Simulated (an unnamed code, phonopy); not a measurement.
Computed results, one entry a study.

How MgS (Niningerite, Fm-3m) expands on warming. Symmetry: Fm-3m, No. 225, cubic system. Conventional cell: a = 5.182 Å, b = 5.182 Å, c = 5.182 Å, α = 90.00°, β = 90.00°, γ = 90.00°. Nearest to Mg lie 6 S at 2.59 Å. Nearest to S lie 6 Mg at 2.59 Å. Farther neighbours and most contacts between anions are not listed. The calculation used DFT PBEsol, scalar-relativistic, plane waves, PAW in the unnamed code and phonopy 4.10.0, with cutoff 487.2 eV, 8×8×8 k-mesh, fixed occupations, highest temperature 800 K, menu sort converge, 4×4×4 q-mesh in one of its runs. The settings of these figures are PBEsol, 487.2 eV, k 8×8×8, q 4×4×4 and the volume expansion coefficient at 298 K is 49.98 1e-6/K. The C_P at 298 K is 23.20 J/mol-atom/K and the entropy at 298 K is 26.08 J/mol-atom/K. The isothermal bulk modulus at 298 K is 71.81 GPa. The Grüneisen parameter at 298 K is 1.690. The volume at 298 K is 17.70 Å³/atom. The principal linear expansion coefficients at 298 K are 16.66, 16.66, 16.66 1e-6/K. It took 8 runs, 13 min in all on 4 threads of Arm Neoverse V2, shared host (the runs of this entry). Near room temperature MgS (Niningerite) expands by 50.0 × 10⁻⁶/K in volume by PBEsol, with C_P = 23.2 J/(mol K) per mole of atoms and B_T = 71.8 GPa. C_P at room temperature is 93 % of the classical 3R an atom; C_V is 91 %, and the rest is expansion work. The program's warnings: thermal expansion settings.

```
Mg S
1.0
     0.00000    2.59099    2.59099
     2.59099    0.00000    2.59099
     2.59099    2.59099    0.00000
Mg S
1 1
Direct
  0.00000 0.00000 0.00000
  0.50000 0.50000 0.50000
```

[Logs are printed without paths, hosts, clocks, repeated set-up lines and the standing remarks that a program may print on its own settings, such as how far it seeks lower states.]

[Hosts, paths, dates, database ids (printed as entryN), source tags and the programs' standing remarks are cut or masked in the printed files.]

[A step with changed settings may run another functional than the one named; its input shows which.]
